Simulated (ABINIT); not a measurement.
## AlN (scaled on purpose to 0.96 of the tabulated volume): electron–phonon self-energy of the band edges in ABINIT

Aim: the zero-point and thermal shift of the gap of AlN (scaled on purpose to 0.96 of the tabulated volume) in non-adiabatic Allen–Heine–Cardona theory.

Calculated with ABINIT 10.8.3; DFT LDA, scalar-relativistic, plane waves, PseudoDojo norm-conserving pseudopotentials.

### Step 1. The structure

The structure is cubic, space group Fm-3m (No. 225). Conventional cell: a = 4.014 Å, b = 4.014 Å, c = 4.014 Å, α = 90.00°, β = 90.00°, γ = 90.00°. Nearest to Al lie 6 N at 2.01 Å. Nearest to N lie 6 Al at 2.01 Å. Farther neighbours and most contacts between anions are not listed.

### Step 2. Ground state

The ground state, with its potential written out for the Sternheimer part of the self-energy.

Contents of gs.abi:

```
# ground state
tolvrs 1.0d-16
prtden 1
prtwf 1

# basis, mesh and filling
ecut 42.0
ngkpt 8 8 8
nshiftk 1
shiftk 0.0 0.0 0.0
istwfk *1
occopt 1
nband 4
nstep 100
diemac 9.0
prtebands 0
prtgsr 0

# cell and atoms
acell 5.363716467 5.363716467 5.363716467
rprim 
    -0.7071067812 0.0 0.7071067812
    0.0 0.7071067812 0.7071067812
    -0.7071067812 0.7071067812 0.0
ntypat 2
znucl 13 7
natom 2
typat 1 2
xred 
    0.5 0.5 0.5
    0.0 0.0 0.0
pp_dirpath "./pseudo"
pseudos "Al.upf, N.upf"

prtpot 1
```

Started as:

```sh
$ OMP_NUM_THREADS=1 mpirun -n 4 abinit gs.abi > gs.log
```

Numbers of over 12 decimals in the logs are rounded to 6 here.

What it wrote:

```text
- input  file    -> gs.abi
- output file    -> gs.abo
- root for input  files -> gsi
- root for output files -> gso

 Symmetries : space group Fm -3 m (#225); Bravais cF (face-center cubic)
================================================================================
 Values of the parameters that define the memory need of the present run
     intxc =       0    ionmov =       0      iscf =       7    lmnmax =       6
     lnmax =       6     mgfft =      32  mpssoang =       3    mqgrid =    3001
[...]
0.04688    0.09375    0.04688    0.02344    0.01172
           xangst     -2.0070211415E+00  2.0070211415E+00  2.0070211415E+00
[...]
xcart     -3.7927202862E+00  3.7927202862E+00  3.7927202862E+00
                       0.0000000000E+00  0.0000000000E+00  0.0000000000E+00
             xred      5.0000000000E-01  5.0000000000E-01  5.0000000000E-01
                       0.0000000000E+00  0.0000000000E+00  0.0000000000E+00
            znucl       13.00000    7.00000

================================================================================
[key lines of the parts left out:]
pressure_GPa:  -2.1249E+00
```

It took 2.6 s on 4 MPI ranks of Arm Neoverse V2, shared host; peak memory 0.07 GiB.

Numbers from this step:

```
free energy     : -349.2997 eV
volume per atom : 8.085 Å³
pressure        : -2.125 GPa
```

The run ends at a pressure of -2.12 GPa.

### Step 3. Phonons and first-order potentials

Phonons and first-order potentials on the 4×4×4 mesh, with the field response for the long-range dipole terms.

Contents of dfpt.abi:

```
ndtset 9

# common to the responses
getwfk_filepath "gso_WFK"
nqpt 1
kptopt 3
rfphon 1
rfatpol 1 2
rfdir 1 1 1
tolvrs 1.0d-08
prtpot 1
prtwf 0
prepgkk 0

# d/dk
qpt1 0.0 0.0 0.0
kptopt1 2
rfphon1 0
rfelfd1 2
iscf1 -3
tolvrs1 0.0
tolwfr1 1.0d-18
prtwf1 1
prtpot1 0

# zone centre: displacements and field
qpt2 0.0 0.0 0.0
kptopt2 2
rfelfd2 3
getddk2 1

# the other wavevectors
qpt3 0.25 0.0 0.0
qpt4 0.5 0.0 0.0
qpt5 0.25 0.25 0.0
qpt6 0.5 0.25 0.0
qpt7 -0.25 0.25 0.0
qpt8 0.5 0.5 0.0
qpt9 -0.25 0.5 0.25
getwfq_filepath3 "gso_WFK"
getwfq_filepath4 "gso_WFK"
getwfq_filepath5 "gso_WFK"
getwfq_filepath6 "gso_WFK"
getwfq_filepath7 "gso_WFK"
getwfq_filepath8 "gso_WFK"
getwfq_filepath9 "gso_WFK"

# basis, mesh and filling
ecut 42.0
ngkpt 8 8 8
nshiftk 1
shiftk 0.0 0.0 0.0
istwfk *1
occopt 1
nband 4
nstep 100
diemac 9.0
prtebands 0
prtgsr 0

# cell and atoms
acell 5.363716467 5.363716467 5.363716467
rprim 
    -0.7071067812 0.0 0.7071067812
    0.0 0.7071067812 0.7071067812
    -0.7071067812 0.7071067812 0.0
ntypat 2
znucl 13 7
natom 2
typat 1 2
xred 
    0.5 0.5 0.5
    0.0 0.0 0.0
pp_dirpath "./pseudo"
pseudos "Al.upf, N.upf"
```

Started as:

```sh
$ OMP_NUM_THREADS=1 mpirun -n 4 abinit dfpt.abi > dfpt.log
```

What it wrote:

```text
- input  file    -> dfpt.abi
- output file    -> dfpt.abo
- root for input  files -> dfpti
- root for output files -> dfpto

 DATASET    1 : space group Fm -3 m (#225); Bravais cF (face-center cubic)
================================================================================
 Values of the parameters that define the memory need for DATASET  1 (RF).
     intxc =       0      iscf =      -3    lmnmax =       6     lnmax =       6
     mgfft =      32  mpssoang =       3    mqgrid =    3001     natom =       2
[...]
[...]
                       outvars : Printing only first  50 k-points.
           xangst     -2.0070211415E+00  2.0070211415E+00  2.0070211415E+00
[...]
xcart     -3.7927202862E+00  3.7927202862E+00  3.7927202862E+00
                       0.0000000000E+00  0.0000000000E+00  0.0000000000E+00
             xred      5.0000000000E-01  5.0000000000E-01  5.0000000000E-01
                       0.0000000000E+00  0.0000000000E+00  0.0000000000E+00
            znucl       13.00000    7.00000

================================================================================
```

Run time: 5.3 min. Hardware: 4 MPI ranks; peak memory 0.12 GiB; 21 min of CPU time.

ε∞:

```
5.01 0.00 0.00
0.00 5.01 0.00
0.00 0.00 5.01
```

The ε∞ is isotropic, 5.01.

### Step 4. Bands for the sum, k-mesh 4×4×4

The sum over wavevectors needs wavefunctions at k + q, with a few empty bands.

Contents of nscf4_14.abi:

```
# bands on the mesh of the sum
iscf -2
getden_filepath "gso_DEN"
tolwfr 1.0d-16
nbdbuf 4
prtwf 1

# basis, mesh and filling
ecut 42.0
ngkpt 4 4 4
nshiftk 1
shiftk 0.0 0.0 0.0
istwfk *1
occopt 1
nband 18
nstep 100
diemac 9.0
prtebands 0
prtgsr 0

# cell and atoms
acell 5.363716467 5.363716467 5.363716467
rprim 
    -0.7071067812 0.0 0.7071067812
    0.0 0.7071067812 0.7071067812
    -0.7071067812 0.7071067812 0.0
ntypat 2
znucl 13 7
natom 2
typat 1 2
xred 
    0.5 0.5 0.5
    0.0 0.0 0.0
pp_dirpath "./pseudo"
pseudos "Al.upf, N.upf"
```

Started as:

```sh
$ OMP_NUM_THREADS=1 mpirun -n 4 abinit nscf4_14.abi > nscf4_14.log
```

What it wrote:

```text
- input  file    -> nscf4_14.abi
- output file    -> nscf4_14.abo
- root for input  files -> nscf4_14i
- root for output files -> nscf4_14o

 Symmetries : space group Fm -3 m (#225); Bravais cF (face-center cubic)
================================================================================
 Values of the parameters that define the memory need of the present run
     intxc =       0    ionmov =       0      iscf =      -2    lmnmax =       6
     lnmax =       6     mgfft =      32  mpssoang =       3    mqgrid =    3001
[...]
typat      1  2
              wtk        0.01563    0.12500    0.06250    0.09375    0.37500    0.18750
                         0.04688    0.09375
           xangst     -2.0070211415E+00  2.0070211415E+00  2.0070211415E+00
[...]
xcart     -3.7927202862E+00  3.7927202862E+00  3.7927202862E+00
                       0.0000000000E+00  0.0000000000E+00  0.0000000000E+00
             xred      5.0000000000E-01  5.0000000000E-01  5.0000000000E-01
                       0.0000000000E+00  0.0000000000E+00  0.0000000000E+00
            znucl       13.00000    7.00000

================================================================================
```

The job ended after 2.3 s (4 MPI ranks; peak memory 0.06 GiB).

Numbers from this step:

```yaml
gap_on_the_mesh_of_this_run: 4.692 eV
```

### Step 5. Self-energy, k-mesh 4×4×4, fine mesh 4×4×4

The Fan–Migdal and Debye–Waller terms at the band edges. High empty bands enter by the Sternheimer equation, and the divergence of polar coupling at the zone centre is integrated analytically.

Contents of eph_q4.abi:

```
# electron-phonon self-energy
optdriver 7
eph_task 4
getddb_filepath "merged_DDB"
getdvdb_filepath "merged_DVDB"
getwfk_filepath "nscf4_14o_WFK"
getpot_filepath "gso_POT"
ddb_ngqpt 4 4 4
eph_ngqpt_fine 4 4 4
eph_stern 1
eph_intmeth 1
zcut 0.01 eV
tmesh 0.0 100.0 9
gw_qprange 0
symsigma 1
eph_frohl_ntheta 12
nfreqsp 241
freqspmax 2.4 eV
prtphdos 0
mixprec 1
boxcutmin 1.1
tolwfr 1.0d-14

# basis, mesh and filling
ecut 42.0
ngkpt 4 4 4
nshiftk 1
shiftk 0.0 0.0 0.0
istwfk *1
occopt 1
nband 14
nstep 100
diemac 9.0
prtebands 0
prtgsr 0

# cell and atoms
acell 5.363716467 5.363716467 5.363716467
rprim 
    -0.7071067812 0.0 0.7071067812
    0.0 0.7071067812 0.7071067812
    -0.7071067812 0.7071067812 0.0
ntypat 2
znucl 13 7
natom 2
typat 1 2
xred 
    0.5 0.5 0.5
    0.0 0.0 0.0
pp_dirpath "./pseudo"
pseudos "Al.upf, N.upf"
```

Contents of mrgddb.in:

```
merged_DDB
merged
8
dfpto_DS2_DDB
dfpto_DS3_DDB
dfpto_DS4_DDB
dfpto_DS5_DDB
dfpto_DS6_DDB
dfpto_DS7_DDB
dfpto_DS8_DDB
dfpto_DS9_DDB
```

Contents of mrgdv.in:

```
merged_DVDB
merged
28
dfpto_DS2_POT1
dfpto_DS2_POT4
dfpto_DS3_POT1
dfpto_DS3_POT2
dfpto_DS3_POT4
dfpto_DS3_POT5
dfpto_DS4_POT1
dfpto_DS4_POT2
dfpto_DS4_POT4
dfpto_DS4_POT5
dfpto_DS5_POT1
dfpto_DS5_POT4
dfpto_DS6_POT1
dfpto_DS6_POT2
dfpto_DS6_POT3
dfpto_DS6_POT4
dfpto_DS6_POT5
dfpto_DS6_POT6
dfpto_DS7_POT1
dfpto_DS7_POT3
dfpto_DS7_POT4
dfpto_DS7_POT6
dfpto_DS8_POT1
dfpto_DS8_POT4
dfpto_DS9_POT1
dfpto_DS9_POT2
dfpto_DS9_POT4
dfpto_DS9_POT5
```

Started as:

```sh
$ OMP_NUM_THREADS=1 mpirun -n 4 abinit eph_q4.abi > eph_q4.log
```

What it wrote:

```text
- input  file    -> eph_q4.abi
- output file    -> eph_q4.abo
- root for input  files -> eph_q4i
- root for output files -> eph_q4o

 Symmetries : space group Fm -3 m (#225); Bravais cF (face-center cubic)
================================================================================
 Values of the parameters that define the memory need of the present run
     intxc =       0    ionmov =       0      iscf =       7    lmnmax =       6
     lnmax =       6     mgfft =      18  mpssoang =       3    mqgrid =    3001
[...]
tolwfr      1.00000000E-14
            tmesh      0.00000000E+00  1.00000000E+02  9.00000000E+00
            typat      1  2
           xangst     -2.0070211415E+00  2.0070211415E+00  2.0070211415E+00
[...]
xcart     -3.7927202862E+00  3.7927202862E+00  3.7927202862E+00
                       0.0000000000E+00  0.0000000000E+00  0.0000000000E+00
             xred      5.0000000000E-01  5.0000000000E-01  5.0000000000E-01
                       0.0000000000E+00  0.0000000000E+00  0.0000000000E+00
             zcut      3.67493222E-04 Hartree
            znucl       13.00000    7.00000

================================================================================
```

The job ended after 3.3 s (4 MPI ranks; peak memory 0.08 GiB; 13 s of CPU time).

Bands 1 to 4 are filled. Self energy, by row:

```tsv
T (K)	k1	k2	k3	band	E_KS (eV)	E_QP (eV)	E_QP - E_KS (eV)	Re Sigma(E_KS) (eV)	Im Sigma(E_KS) (eV)	Z	Fan-Migdal (eV)	Debye-Waller (eV)
0	0	0	0	2	9.744	10.03	0.284	0.31	-0.001	0.917	-2.404	2.714
0	0	0	0	3	9.744	10.03	0.284	0.31	-0.001	0.917	-2.404	2.714
0	0	0	0	4	9.744	10.03	0.284	0.31	-0.001	0.917	-2.404	2.714
0	0	0	0	5	15.84	15.43	-0.41	-0.45	-0.001	0.912	-0.779	0.329
300	0	0	0	2	9.744	10.03	0.284	0.316	-0.001	0.901	-2.967	3.283
300	0	0	0	3	9.744	10.03	0.284	0.316	-0.001	0.901	-2.967	3.283
300	0	0	0	4	9.744	10.03	0.284	0.316	-0.001	0.901	-2.967	3.283
300	0	0	0	5	15.84	15.4	-0.434	-0.483	-0.001	0.898	-0.892	0.409
600	0	0	0	2	9.744	10.03	0.29	0.339	-0.002	0.856	-4.666	5.005
600	0	0	0	3	9.744	10.03	0.29	0.339	-0.002	0.856	-4.666	5.005
600	0	0	0	4	9.744	10.03	0.29	0.339	-0.002	0.856	-4.666	5.005
600	0	0	0	5	15.84	15.34	-0.5	-0.596	-0.002	0.839	-1.23	0.634
0	0.5	0.5	0	3	6.88	7.097	0.217	0.237	-0.001	0.915	-1.603	1.84
0	0.5	0.5	0	4	6.88	7.097	0.217	0.237	-0.001	0.915	-1.603	1.84
0	0.5	0.5	0	5	14.44	14.13	-0.304	-0.311	0	0.976	-0.432	0.121
300	0.5	0.5	0	3	6.88	7.091	0.211	0.234	-0.001	0.901	-1.994	2.228
300	0.5	0.5	0	4	6.88	7.091	0.211	0.234	-0.001	0.901	-1.994	2.228
300	0.5	0.5	0	5	14.44	14.12	-0.313	-0.323	0	0.971	-0.497	0.175
600	0.5	0.5	0	3	6.88	7.075	0.195	0.226	-0.002	0.862	-3.174	3.4
600	0.5	0.5	0	4	6.88	7.075	0.195	0.226	-0.002	0.862	-3.174	3.4
600	0.5	0.5	0	5	14.44	14.09	-0.341	-0.357	0	0.956	-0.653	0.296
```

Non-adiabatic Allen-Heine-Cardona theory, fixed cell. Shift of the fundamental gap, on the mass shell against temperature:

```tsv
temperature (K)	shift of the fundamental gap, on the mass shell (meV)
0	-621
100	-622
200	-627
300	-639
400	-655
500	-674
600	-696
700	-719
800	-743
```

### Step 6. The electron–phonon self-energy, k-mesh 8×8×8, fine mesh 8×8×8

A denser mesh for the sum, with the potentials interpolated from the coarse one.

eph_q8.abi, as its differences from eph_q4.abi of step 5:

```diff
@@ -5,6 +5,6 @@
 getdvdb_filepath "merged_DVDB"
-getwfk_filepath "nscf4_14o_WFK"
+getwfk_filepath "nscf8_14o_WFK"
 getpot_filepath "gso_POT"
 ddb_ngqpt 4 4 4
-eph_ngqpt_fine 4 4 4
+eph_ngqpt_fine 8 8 8
 eph_stern 1
@@ -25,3 +25,3 @@
 ecut 42.0
-ngkpt 4 4 4
+ngkpt 8 8 8
 nshiftk 1
```

Started as:

```sh
$ OMP_NUM_THREADS=1 mpirun -n 4 abinit eph_q8.abi > eph_q8.log
```

What it wrote:

```text
- input  file    -> eph_q8.abi
- output file    -> eph_q8.abo
- root for input  files -> eph_q8i
- root for output files -> eph_q8o

 Symmetries : space group Fm -3 m (#225); Bravais cF (face-center cubic)
================================================================================
 Values of the parameters that define the memory need of the present run
     intxc =       0    ionmov =       0      iscf =       7    lmnmax =       6
     lnmax =       6     mgfft =      18  mpssoang =       3    mqgrid =    3001
[...]
tolwfr      1.00000000E-14
            tmesh      0.00000000E+00  1.00000000E+02  9.00000000E+00
            typat      1  2
           xangst     -2.0070211415E+00  2.0070211415E+00  2.0070211415E+00
[...]
xcart     -3.7927202862E+00  3.7927202862E+00  3.7927202862E+00
                       0.0000000000E+00  0.0000000000E+00  0.0000000000E+00
             xred      5.0000000000E-01  5.0000000000E-01  5.0000000000E-01
                       0.0000000000E+00  0.0000000000E+00  0.0000000000E+00
             zcut      3.67493222E-04 Hartree
            znucl       13.00000    7.00000

================================================================================
```

It took 6.7 s on 4 MPI ranks; peak memory 0.08 GiB.

Bands 1 to 4 are filled; E_QP and Z are left blank where the level sits near a pole and the linearised equation fails. Self energy, by row:

```tsv
T (K)	k1	k2	k3	band	E_KS (eV)	E_QP (eV)	E_QP - E_KS (eV)	Re Sigma(E_KS) (eV)	Im Sigma(E_KS) (eV)	Z	Fan-Migdal (eV)	Debye-Waller (eV)
0	0	0	0	2	9.744	9.925	0.181	0.218	-0.002	0.83	-2.54	2.758
0	0	0	0	3	9.744	9.925	0.181	0.218	-0.002	0.83	-2.54	2.758
0	0	0	0	4	9.744	9.925	0.181	0.218	-0.002	0.83	-2.54	2.758
0	0	0	0	5	15.84	15.53	-0.303	-0.345	-0.001	0.876	-0.68	0.335
300	0	0	0	2	9.744	9.925	0.181	0.228	-0.003	0.792	-3.212	3.44
300	0	0	0	3	9.744	9.925	0.181	0.228	-0.003	0.792	-3.212	3.44
300	0	0	0	4	9.744	9.925	0.181	0.228	-0.003	0.792	-3.212	3.44
300	0	0	0	5	15.84	15.52	-0.314	-0.381	-0.004	0.822	-0.811	0.429
600	0	0	0	2	9.744	9.923	0.179	0.273	-0.005	0.656	-5.039	5.312
600	0	0	0	3	9.744	9.923	0.179	0.273	-0.005	0.656	-5.039	5.312
600	0	0	0	4	9.744	9.923	0.179	0.273	-0.005	0.656	-5.039	5.312
600	0	0	0	5	15.84	15.5	-0.335	-0.496	-0.014	0.675	-1.17	0.674
0	0.5	0.5	0	3	6.88	-	-	-0.063	-0.1	-	-1.933	1.87
0	0.5	0.5	0	4	6.88	-	-	-0.063	-0.1	-	-1.933	1.87
0	0.5	0.5	0	5	14.44	14.24	-0.2	-0.209	0	0.955	-0.333	0.124
300	0.5	0.5	0	3	6.88	-	-	-0.074	-0.107	-	-2.409	2.335
300	0.5	0.5	0	4	6.88	-	-	-0.074	-0.107	-	-2.409	2.335
300	0.5	0.5	0	5	14.44	14.22	-0.212	-0.224	-0.001	0.949	-0.408	0.185
600	0.5	0.5	0	3	6.88	-	-	-0.111	-0.132	-	-3.72	3.609
600	0.5	0.5	0	4	6.88	-	-	-0.111	-0.132	-	-3.72	3.609
600	0.5	0.5	0	5	14.44	14.19	-0.249	-0.269	-0.001	0.927	-0.584	0.316
```

Non-adiabatic Allen-Heine-Cardona theory, fixed cell. Shift of the fundamental gap, on the mass shell against temperature:

```tsv
temperature (K)	shift of the fundamental gap, on the mass shell (meV)
0	-427
100	-428
200	-435
300	-452
400	-476
500	-507
600	-542
700	-578
800	-618
```

On the mass shell the zero-point shift moves by +194 meV from the mesh before.

### Step 7. Self-energy, k-mesh 16×16×16, fine mesh 16×16×16

A denser mesh for the sum, with the potentials interpolated from the coarse one.

eph_q16.abi, as its differences from eph_q8.abi of step 6:

```diff
@@ -5,6 +5,6 @@
 getdvdb_filepath "merged_DVDB"
-getwfk_filepath "nscf8_14o_WFK"
+getwfk_filepath "nscf16_14o_WFK"
 getpot_filepath "gso_POT"
 ddb_ngqpt 4 4 4
-eph_ngqpt_fine 8 8 8
+eph_ngqpt_fine 16 16 16
 eph_stern 1
@@ -25,3 +25,3 @@
 ecut 42.0
-ngkpt 8 8 8
+ngkpt 16 16 16
 nshiftk 1
```

Started as:

```sh
$ OMP_NUM_THREADS=1 mpirun -n 4 abinit eph_q16.abi > eph_q16.log
```

What it wrote:

```text
- input  file    -> eph_q16.abi
- output file    -> eph_q16.abo
- root for input  files -> eph_q16i
- root for output files -> eph_q16o

 Symmetries : space group Fm -3 m (#225); Bravais cF (face-center cubic)
================================================================================
 Values of the parameters that define the memory need of the present run
     intxc =       0    ionmov =       0      iscf =       7    lmnmax =       6
     lnmax =       6     mgfft =      18  mpssoang =       3    mqgrid =    3001
[...]
tolwfr      1.00000000E-14
            tmesh      0.00000000E+00  1.00000000E+02  9.00000000E+00
            typat      1  2
           xangst     -2.0070211415E+00  2.0070211415E+00  2.0070211415E+00
[...]
xcart     -3.7927202862E+00  3.7927202862E+00  3.7927202862E+00
                       0.0000000000E+00  0.0000000000E+00  0.0000000000E+00
             xred      5.0000000000E-01  5.0000000000E-01  5.0000000000E-01
                       0.0000000000E+00  0.0000000000E+00  0.0000000000E+00
             zcut      3.67493222E-04 Hartree
            znucl       13.00000    7.00000

================================================================================
```

The job ended after 26 s (4 MPI ranks; peak memory 0.1 GiB; 1.7 min of CPU time).

Bands 1 to 4 are filled; E_QP and Z are left blank where the level sits near a pole and the linearised equation fails. Self energy, by row:

```tsv
T (K)	k1	k2	k3	band	E_KS (eV)	E_QP (eV)	E_QP - E_KS (eV)	Re Sigma(E_KS) (eV)	Im Sigma(E_KS) (eV)	Z	Fan-Migdal (eV)	Debye-Waller (eV)
0	0	0	0	2	9.744	9.879	0.135	0.191	-0.004	0.708	-2.582	2.772
0	0	0	0	3	9.744	9.879	0.135	0.191	-0.004	0.708	-2.582	2.772
0	0	0	0	4	9.744	9.879	0.135	0.191	-0.004	0.708	-2.582	2.772
0	0	0	0	5	15.84	15.55	-0.289	-0.289	-0.016	1	-0.626	0.337
300	0	0	0	2	9.744	9.874	0.13	0.202	-0.006	0.643	-3.331	3.533
300	0	0	0	3	9.744	9.874	0.13	0.202	-0.006	0.643	-3.331	3.533
300	0	0	0	4	9.744	9.874	0.13	0.202	-0.006	0.643	-3.331	3.533
300	0	0	0	5	15.84	15.52	-0.314	-0.326	-0.018	0.965	-0.767	0.441
600	0	0	0	2	9.744	-	-	0.244	-0.012	-	-5.254	5.497
600	0	0	0	3	9.744	-	-	0.244	-0.012	-	-5.254	5.497
600	0	0	0	4	9.744	-	-	0.244	-0.012	-	-5.254	5.497
600	0	0	0	5	15.84	15.44	-0.392	-0.451	-0.024	0.87	-1.148	0.697
0	0.5	0.5	0	3	6.88	-	-	0.137	-0.128	-	-1.743	1.879
0	0.5	0.5	0	4	6.88	-	-	0.137	-0.128	-	-1.743	1.879
0	0.5	0.5	0	5	14.44	14.28	-0.152	-0.17	-0.001	0.897	-0.295	0.125
300	0.5	0.5	0	3	6.88	-	-	0.134	-0.143	-	-2.264	2.398
300	0.5	0.5	0	4	6.88	-	-	0.134	-0.143	-	-2.264	2.398
300	0.5	0.5	0	5	14.44	14.27	-0.165	-0.186	-0.001	0.883	-0.376	0.19
600	0.5	0.5	0	3	6.88	-	-	0.137	-0.203	-	-3.597	3.735
600	0.5	0.5	0	4	6.88	-	-	0.137	-0.203	-	-3.597	3.735
600	0.5	0.5	0	5	14.44	14.24	-0.197	-0.243	-0.002	0.812	-0.569	0.326
```

Non-adiabatic Allen-Heine-Cardona theory, fixed cell. Table of shift of the fundamental gap, on the mass shell by temperature:

```tsv
temperature (K)	shift of the fundamental gap, on the mass shell (meV)
0	-361
100	-362
200	-370
300	-388
400	-415
500	-448
600	-487
700	-527
800	-570
```

On the mass shell the zero-point shift moves by +66 meV from the mesh before.

### Step 8. Bands for the sum, k-mesh 24×24×24

Against step 4, at the same geometry, the k-mesh changes.

nscf24_14.abi, as its differences from nscf4_14.abi of step 4:

```diff
@@ -9,3 +9,3 @@
 ecut 42.0
-ngkpt 4 4 4
+ngkpt 24 24 24
 nshiftk 1
```

The mesh is denser.

Started as:

```sh
$ OMP_NUM_THREADS=1 mpirun -n 4 abinit nscf24_14.abi > nscf24_14.log
```

What it wrote:

```text
- input  file    -> nscf24_14.abi
- output file    -> nscf24_14.abo
- root for input  files -> nscf24_14i
- root for output files -> nscf24_14o

 Symmetries : space group Fm -3 m (#225); Bravais cF (face-center cubic)
================================================================================
 Values of the parameters that define the memory need of the present run
     intxc =       0    ionmov =       0      iscf =      -2    lmnmax =       6
     lnmax =       6     mgfft =      32  mpssoang =       3    mqgrid =    3001
[...]
[...]
                       outvars : Printing only first  50 k-points.
           xangst     -2.0070211415E+00  2.0070211415E+00  2.0070211415E+00
[...]
xcart     -3.7927202862E+00  3.7927202862E+00  3.7927202862E+00
                       0.0000000000E+00  0.0000000000E+00  0.0000000000E+00
             xred      5.0000000000E-01  5.0000000000E-01  5.0000000000E-01
                       0.0000000000E+00  0.0000000000E+00  0.0000000000E+00
            znucl       13.00000    7.00000

================================================================================
```

Run time: 35 s. Hardware: 4 MPI ranks; peak memory 0.11 GiB.

(Part 1 of 2 ends here.)

[Launcher and loader lines and one remark on files are left out of these logs.]

[Logs are printed without paths, hosts, clocks, repeated set-up lines and the standing remarks that a program may print on its own settings, such as how far it seeks lower states.]

[Hosts, paths, dates, database ids (printed as entryN), source tags and the programs' standing remarks are cut or masked in the printed files.]
